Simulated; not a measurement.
**V_F (−1) in a 54-atom cell of LiF (Fm-3m)**

Aim: the structure, spin and electronic states of V_F in LiF (Fm-3m) with charge −1. The model is a cell of 54 host atoms with 1 F taken out.

Program: an electronic-structure code. Level of theory: plane-wave PAW DFT, PBEsol and r2SCAN; relaxation and single points of a defect supercell at fixed charge in a uniform background. Results are calculated unless marked as measured.

### Step 1. The starting structure

The cell holds 53 atoms: 27 Li and 26 F. Cell: a = 8.499 Å, b = 8.499 Å, c = 8.499 Å, α = 60.0°, β = 60.0°, γ = 60.0°. It derives from LiF (space group Fm-3m). Nearest the centre at fractional (0.500, 0.500, 0.500): Li28 at 2.00 Å, Li32 at 2.00 Å, Li44 at 2.00 Å, Li34 at 2.00 Å, Li50 at 2.00 Å, Li46 at 2.00 Å, F12 at 2.83 Å, F16 at 2.83 Å. The cell carries charge −1.

Coordinates:

```xyz
53
Lattice="0.0000 6.0099 6.0099 6.0099 0.0000 6.0099 6.0099 6.0099 0.0000" Properties=species:S:1:pos:R:3 pbc="T T T"
Li    0.0000    0.0000    0.0000
F     2.0033    2.0033    2.0033
Li    2.0033    2.0033    0.0000
F     4.0066    4.0066    2.0033
Li    4.0066    4.0066    0.0000
F     6.0099    6.0099    2.0033
Li    2.0033    0.0000    2.0033
F     4.0066    2.0033    4.0066
Li    4.0066    2.0033    2.0033
F     6.0099    4.0066    4.0066
Li    6.0099    4.0066    2.0033
F     8.0132    6.0099    4.0066
Li    4.0066    0.0000    4.0066
F     6.0099    2.0033    6.0099
Li    6.0099    2.0033    4.0066
F     8.0132    4.0066    6.0099
Li    8.0132    4.0066    4.0066
F    10.0165    6.0099    6.0099
Li    0.0000    2.0033    2.0033
F     2.0033    4.0066    4.0066
Li    2.0033    4.0066    2.0033
F     4.0066    6.0099    4.0066
Li    4.0066    6.0099    2.0033
F     6.0099    8.0132    4.0066
Li    2.0033    2.0033    4.0066
F     4.0066    4.0066    6.0099
Li    4.0066    4.0066    4.0066
Li    6.0099    6.0099    4.0066
F     8.0132    8.0132    6.0099
Li    4.0066    2.0033    6.0099
F     6.0099    4.0066    8.0132
Li    6.0099    4.0066    6.0099
F     8.0132    6.0099    8.0132
Li    8.0132    6.0099    6.0099
F    10.0165    8.0132    8.0132
Li    0.0000    4.0066    4.0066
F     2.0033    6.0099    6.0099
Li    2.0033    6.0099    4.0066
F     4.0066    8.0132    6.0099
Li    4.0066    8.0132    4.0066
F     6.0099   10.0165    6.0099
Li    2.0033    4.0066    6.0099
F     4.0066    6.0099    8.0132
Li    4.0066    6.0099    6.0099
F     6.0099    8.0132    8.0132
Li    6.0099    8.0132    6.0099
F     8.0132   10.0165    8.0132
Li    4.0066    4.0066    8.0132
F     6.0099    6.0099   10.0165
Li    6.0099    6.0099    8.0132
F     8.0132    8.0132   10.0165
Li    8.0132    8.0132    8.0132
F    10.0165   10.0165   10.0165
```

Known beforehand: the electronic dielectric constant, 2.09, and the static one, 9.46, from a response run on this crystal (DFPT, PBEsol) at that run's own cell.

The cell's shortest repeat is 8.5 Å.

### Step 2. Relaxation, PBEsol

Each atom starts 0.05 Å or so off its site in a random direction: a symmetric start keeps its symmetry, and would miss off-centre moves and Jahn–Teller distortions. Forces are taken at one point at (¼, ¼, ¼). The cell holds 1 electron more than the neutral one, with a uniform background that keeps it neutral on the whole.

qm1.relax/input.yaml

```yaml
crystal:
  lattice:
    - [0.0, 2.00329385, 2.00329385]
    - [2.00329385, 0.0, 2.00329385]
    - [2.00329385, 2.00329385, 0.0]
  atoms:
    - { symbol: Li, position: [0.0, 0.0, 0.0] }
    - { symbol: F, position: [0.5, 0.5, 0.5] }
  supercell: [3, 3, 3]
  defects: [{ vacancy: 27 }]
total_charge: -1
basis:
  ecutwfc: 420
  xc_grid: 2
hamiltonian:
  xc: pbesol
  pseudopotentials: { kind: paw, paw: { folder: soft_1 }, xc_functional: pbe }
kpoints:
  mp_grid: { grid: [1, 1, 1], shift: [0.25, 0.25, 0.25] }
scf:
  occupations: { method: fixed }
  max_iter: 80
output:
  forces: true
  charged_corrections: { epsilon: 2.09, static_epsilon: 9.46 }
relax:
  f_tol: 0.02
  max_steps: 80
  random_displacement: { amplitude: 0.05, seed: 1402 }
checkpoint:
  write: "../qm1.relax.run"
  compress: false
  write_wavefunctions: true
  write_every: 100000
```

Launch:

```sh
$ dft run input.yaml --threads 4 --pin off --max-ram 7536MiB --backend cpu --events-out ev --progress --plain --runs-dir out
```

Numbers of over 12 decimals in the logs are rounded to 6 here.

The log of the run:

```text
[... repeated set-up lines and file paths are left out, and long positions are rounded to six places ...]
Engine: dft, aarch64-unknown-linux-gnu
Pseudopotentials: kind: paw
Pseudopotential: Li, paw, valence charge 3, recommended cutoff 420 eV (normal), soft_1/Li.paw
Pseudopotential: F, paw, valence charge 7, recommended cutoff 420 eV (normal), soft_1/F.paw
Functional definition: PBEsol
  exchange = pbesol_x
  correlation = pbesol_c
Crystal: 53 atoms, lattice volume = 434.138 Å³
Basis set: ecut = 420 eV, 8441 PW (Γ), exchange–correlation on 120×120×120 points (8 copies of the dense FFT grid, shifted against one another)
Bands: 185, of which v1, the nominal top of the filled ones, is band 132 counted from 1 (131 counted from 0)
Symmetry: 1 space group operations
k-points: 1
Non-local potential: Li, projectors of the file, l = 0: 3, l = 1: 2, l = 2: 1
Non-local potential: F, projectors of the file, l = 0: 2, l = 1: 2, l = 2: 1
PAW form: soft (Blöchl's): semilocal exchange-correlation on the pseudo side does not see the compensation charge
PAW frozen core: F, regenerated for the run's functional, and the local potential with it (the file was generated under x = pbe(κ = 0.804, μ = 0.219515), c = pbe(β = 0.066725))
PAW one-centre angular grid: Li, 110 points (default); XC on 64 Gauss nodes
PAW one-centre angular grid: F, 110 points (default); XC on 64 Gauss nodes
Initial density: superposition of atomic densities (chi_scale 0.1, normalization cell, long waves kept (reshape's long-wave potential 0.30 eV rms))
Initial wavefunctions: pseudopotential atomic-orbital guess
Functional: x = pbesol(κ = 0.804, μ = 0.123457), c = pbesol(β = 0.046)
SCF iter   1: F=—  HF=-26365.554264 eV  |F-HF|=—  |Δ(HF+E_count)|=         —  Δρ=7.34e-2  dr2=1.92e1  ethr=3.10e-3  ⟨swp⟩=5.0  Hψ=610  notcnv=0  defer=51
preconditioner: auto → Resta (q_TF=auto, 2.511 Å⁻¹)  ε∞=2.8  [insulator: Δε(μ)=4.013 eV  Ē_g=19.276 eV  n_scr=112 (ndim 8)  ℏωp=25.8 eV  f_vac=0.000  ε∞_Penn≈2.8]
SCF iter   2: F=—  HF=-26363.591144 eV  |F-HF|=—  |Δ(HF+E_count)|=    1.96e0  Δρ=3.52e-2  dr2=4.38e0  ethr=3.10e-3  ⟨swp⟩=2.0  Hψ=281  notcnv=0  defer=44
SCF iter   3: F=—  HF=-26363.600863 eV  |F-HF|=—  |Δ(HF+E_count)|=   9.72e-3  Δρ=1.46e-2  dr2=9.67e-1  ethr=1.66e-3  ⟨swp⟩=3.0  Hψ=274  notcnv=0  defer=51
SCF iter   4: F=—  HF=-26363.529084 eV  |F-HF|=—  |Δ(HF+E_count)|=   7.18e-2  Δρ=2.07e-3  dr2=1.56e-2  ethr=3.66e-4  ⟨swp⟩=3.0  Hψ=306  notcnv=0  defer=51
SCF iter   5: F=—  HF=-26363.536482 eV  |F-HF|=—  |Δ(HF+E_count)|=   7.40e-3  Δρ=1.00e-3  dr2=4.08e-3  ethr=5.90e-6  ⟨swp⟩=2.0  Hψ=270  notcnv=0  defer=51
SCF iter   6: F=—  HF=-26363.536362 eV  |F-HF|=—  |Δ(HF+E_count)|=   1.20e-4  Δρ=3.84e-4  dr2=5.49e-4  ethr=1.54e-6  ⟨swp⟩=3.0  Hψ=248  notcnv=0  defer=51
SCF iter   7: F=—  HF=-26363.536244 eV  |F-HF|=—  |Δ(HF+E_count)|=   1.18e-4  Δρ=9.51e-5  dr2=4.83e-5  ethr=2.08e-7  ⟨swp⟩=2.0  Hψ=237  notcnv=0  defer=51
SCF iter   8: F=-26363.536247 eV  HF=-26363.536248 eV  |F-HF|=5.23e-7  |Δ(HF+E_count)|=   4.05e-6  Δρ=2.20e-5  dr2=1.80e-6  ethr=3.79e-9  ⟨swp⟩=4.0  Hψ=454  notcnv=0
SCF 1 converged in 8 iterations: F = -26363.536247 eV  dr2 = 1.80e-6
  greatest PAW one-centre occupation: 1.000 electrons in one spin orbital (limit 2), on the Li atom at site 6 (counted from 0), in its partial waves of l = 0
relax step   1: F+E_penalty+E_count = -26363.53624746 eV  Δ(F+E_penalty+E_count) = +0.000e0 eV  max|allowed force component| = 8.627e-1 eV/Å  Δτ_max = 0.0000 Å  (8 SCF iters, dr2 threshold 1.00e-5 eV, accepted)
[... the SCF cycles and remarks between the steps are left out from here to the last step ...]
relax step   2: F+E_penalty+E_count = -26364.06865527 eV  Δ(F+E_penalty+E_count) = -5.324e-1 eV  max|allowed force component| = 5.122e-1 eV/Å  Δτ_max = 0.0620 Å  (5 SCF iters, dr2 threshold 4.65e-5 eV, accepted)
relax step   3: F+E_penalty+E_count = -26364.35996345 eV  Δ(F+E_penalty+E_count) = -2.913e-1 eV  max|allowed force component| = 1.253e-1 eV/Å  Δτ_max = 0.0841 Å  (6 SCF iters, dr2 threshold 1.64e-5 eV, accepted)
relax step   4: F+E_penalty+E_count = -26364.37830893 eV  Δ(F+E_penalty+E_count) = -1.835e-2 eV  max|allowed force component| = 8.398e-3 eV/Å  Δτ_max = 0.0209 Å  (5 SCF iters, dr2 threshold 9.81e-7 eV, accepted)
iter 1 solved again at ethr=2.20e-10 eV; its pass at ethr=3.10e-3 eV (dr2=5.81e-7 eV) is discarded
SCF iter   1: F=—  HF=-26364.378649 eV  |F-HF|=—  |Δ(HF+E_count)|=         —  Δρ=1.45e-5  dr2=5.83e-7  ethr=2.20e-10  ⟨swp⟩=1.0  Hψ=451  notcnv=0  defer=44
SCF iter   2: F=—  HF=-26364.378309 eV  |F-HF|=—  |Δ(HF+E_count)|=   3.40e-4  Δρ=7.04e-6  dr2=1.78e-7  ethr=2.20e-10  ⟨swp⟩=2.0  Hψ=273  notcnv=0  defer=44
SCF iter   3: F=-26364.378309 eV  HF=-26364.378309 eV  |F-HF|=8.25e-9  |Δ(HF+E_count)|=   8.70e-8  Δρ=3.48e-6  dr2=4.89e-8  ethr=3.79e-11  ⟨swp⟩=3.0  Hψ=453  notcnv=0
SCF 5 converged in 3 iterations: F = -26364.378309 eV  dr2 = 4.89e-8
relax step   5: F+E_penalty+E_count = -26364.37830905 eV  Δ(F+E_penalty+E_count) = -1.197e-7 eV  max|allowed force component| = 8.436e-3 eV/Å  Δτ_max = 0.0000 Å  (3 SCF iters, accepted)
NSCF: frozen V_eff on 1 k-points
the band table was solved once a step of the walk had ended and its energy, with any forces and stress, was formed, with the checks that follow a solve (894 applications of the Hamiltonian). They found nothing against the state; [...]
SCF converged after 3 iterations
Free energy (F): -26364.378309 eV
Harris-Foulkes:  -26364.378309 eV  (|F-HF|=8.25e-9)
Internal energy: -26364.378309 eV  (E = F + TS)
E sigma→0 (E₀):  -26364.378309 eV
Fermi energy:    7.704442 eV
--- Per-component energies (eV) ---
  E_band       = -3151.164106
  E_kinetic    = 5638.048245
  E_local      = -17498.509402  (includes V_loc(G=0)·N_el)
  E_nonlocal   = 1754.885200
  E_hartree    = 6100.834894
  E_xc         = -2248.843497
  E_vxc        = -2905.478952  (∫ρ·V_xc dr)
  E_paw        = -5767.695495  (= ΣΔE_a)
  E_vpaw       = -2341.793610  (= ΣTr[D̂ρ^β])
  E_aug_tail   = 0.025660  (compensation charges beyond the density's cutoff)
  E_ewald      = -14344.227423
  E_core_change = 1.103509  (= ΣΔE_core)
  E_smearing   = -0.000000  (= −TS)
  E_closure    = 0.000000  (closes the sum)
  E_deformation_potential = -15.574763  (in the stress; not in F)
  Σ components = -26364.378309   (vs F -26364.378309, Δ=0.00e0)
--- Forces (eV/Å), atoms counted from 1 ---
  atom   1  Li    -0.00162622    -0.00113427    -0.00169651
  atom   2  F     -0.00155276    -0.00175309    -0.00031382
  [... 7 atoms left out ...]
  atom  10  F      0.00309074    -0.00034411     0.00028009
  [... 1 atom left out ...]
  atom  12  F     -0.00526422    -0.00143860     0.00141796
  [... 11 atoms left out ...]
  atom  24  F     -0.00429758     0.00280444    -0.00318427
  [... 3 atoms left out ...]
  atom  28  Li    -0.00176542    -0.00090535    -0.00262346
  [... 2 atoms left out ...]
  atom  31  F     -0.00225858    -0.00251061     0.00033831
  atom  32  Li    -0.00085749    -0.00326580    -0.00054714
  [... 1 atom left out ...]
  atom  34  Li     0.00230901     0.00137661     0.00551683
  [... 9 atoms left out ...]
  atom  44  Li    -0.00400293    -0.00100933     0.00034597
  [... 1 atom left out ...]
  atom  46  Li     0.00177524     0.00370821     0.00017071
  [... 3 atoms left out ...]
  atom  50  Li     0.00311165     0.00056936     0.00436779
  [... 3 atoms left out ...]
  max |Σ_I F_I| component: 9.54e-5 eV/Å
--- Charged-cell corrections in eV (Makov–Payne, q = -1.000 e, ε = 9.460) ---
  F (periodic)     = -26364.378309  (uncorrected; the corrections below are reported, never added to it)
  E_corr1          = +0.290309  (monopole, q²α_M/2εL)
  F Makov-Payne    = -26364.088000  (F + E_corr1; no measured alignment; for a localised charge, not one spread in a band: unchecked)
  no potential alignment in this run, which stands beside a crystal: run the host's input off dft write-host-input, and read the two finished runs by dft place-levels (neither reads a slab, a wire or a sheet, whose cell leaves a vacuum)
--- Band table (eV) ---
  k-point 0: bands = ["-39.5526", "-39.4897", "-39.4781", "-39.4643", [... 177 left out ...] "18.1494", "18.2006", "18.5227", "18.7547"]
--- Relaxed structure (5 steps of the walk, 5 accepted, 0 SCFs on fresh bases) ---
  F+E_penalty+E_count = -26364.37830905 eV   max|allowed force component| = 8.436e-3 eV/Å
  atoms:
    - { symbol: Li, position: [0.000347, 0.000221, 0.000296] }
    - { symbol: F, position: [0.166888, 0.166704, 0.166888] }
    [... 7 atoms left out ...]
    - { symbol: F, position: [0.159626, 0.499940, 0.500059] }
    [... 1 atom left out ...]
    - { symbol: F, position: [0.159225, 0.500256, 0.841320] }
    [... 11 atoms left out ...]
    - { symbol: F, position: [0.500202, 0.159397, 0.841200] }
    [... 3 atoms left out ...]
    - { symbol: Li, position: [0.340274, 0.340251, 0.659911] }
    [... 2 atoms left out ...]
    - { symbol: F, position: [0.500334, 0.841012, 0.159489] }
    - { symbol: Li, position: [0.340330, 0.659702, 0.340428] }
    [... 1 atom left out ...]
    - { symbol: Li, position: [0.340550, 0.659969, 0.660431] }
    [... 9 atoms left out ...]
    - { symbol: Li, position: [0.659765, 0.340181, 0.340441] }
    [... 1 atom left out ...]
    - { symbol: Li, position: [0.660202, 0.340568, 0.660250] }
    [... 3 atoms left out ...]
    - { symbol: Li, position: [0.660190, 0.659913, 0.340842] }
    [... 3 atoms left out ...]
```

Wall time 17 s (4 threads of Arm Neoverse V1, shared host); peak memory 0.78 GiB.

Relaxation path:

| step | energy less that of the first step (eV) | largest force component (eV/Å) |
| --- | --- | --- |
| 1 | 0.0000 | 0.8627 |
| 2 | -0.5324 | 0.5122 |
| 3 | -0.8237 | 0.1253 |
| 4 | -0.8421 | 0.0084 |
| 5 | -0.8421 | 0.0084 |

The atoms that moved most (Å, from the sites as typed, ahead of the random displacement, the mean shift of all atoms taken out):

| atom | dx | dy | dz | length |
| --- | --- | --- | --- | --- |
| Li50 | 0.002 | 0.003 | -0.082 | 0.082 |
| Li44 | 0.081 | -0.002 | -0.003 | 0.081 |
| Li32 | -0.002 | 0.081 | -0.002 | 0.081 |
| Li46 | 0.002 | -0.081 | 0.002 | 0.081 |
| Li28 | -0.002 | -0.003 | 0.081 | 0.081 |
| Li34 | -0.081 | 0.002 | 0.001 | 0.081 |
| F12 | 0.047 | 0.000 | -0.046 | 0.065 |
| F39 | -0.047 | 0.046 | 0.000 | 0.065 |

The largest force component ends at 0.0084 eV/Å, within the tolerance of 0.02 eV/Å. The energy fell by 0.84 eV, counted from the randomly displaced start.

Neighbours of the ideal centre at the end:

| atom | distance (Å) |
| --- | --- |
| Li32 | 1.919 |
| Li44 | 1.919 |
| Li28 | 1.920 |
| Li50 | 1.924 |
| Li34 | 1.926 |
| Li46 | 1.926 |
| F26 | 2.893 |
| F10 | 2.893 |
| F22 | 2.893 |
| F31 | 2.896 |
| F16 | 2.897 |
| F24 | 2.897 |
| F43 | 2.898 |
| F12 | 2.899 |
| F39 | 2.899 |
| F33 | 2.900 |

(Part 1 of 2 ends here.)

[Logs are printed without paths, hosts, clocks, repeated set-up lines and the standing remarks that a program may print on its own settings, such as how far it seeks lower states.]

[Hosts, paths, dates, database ids (printed as entryN), source tags and the programs' standing remarks are cut or masked in the printed files.]

[A defect's name tells the site on which it was built; relaxed atoms can leave that site.]

[For some hosts the program warned that the k-mesh of the response run may be too coarse for force constants and the static dielectric constant; such warnings are not shown here.]
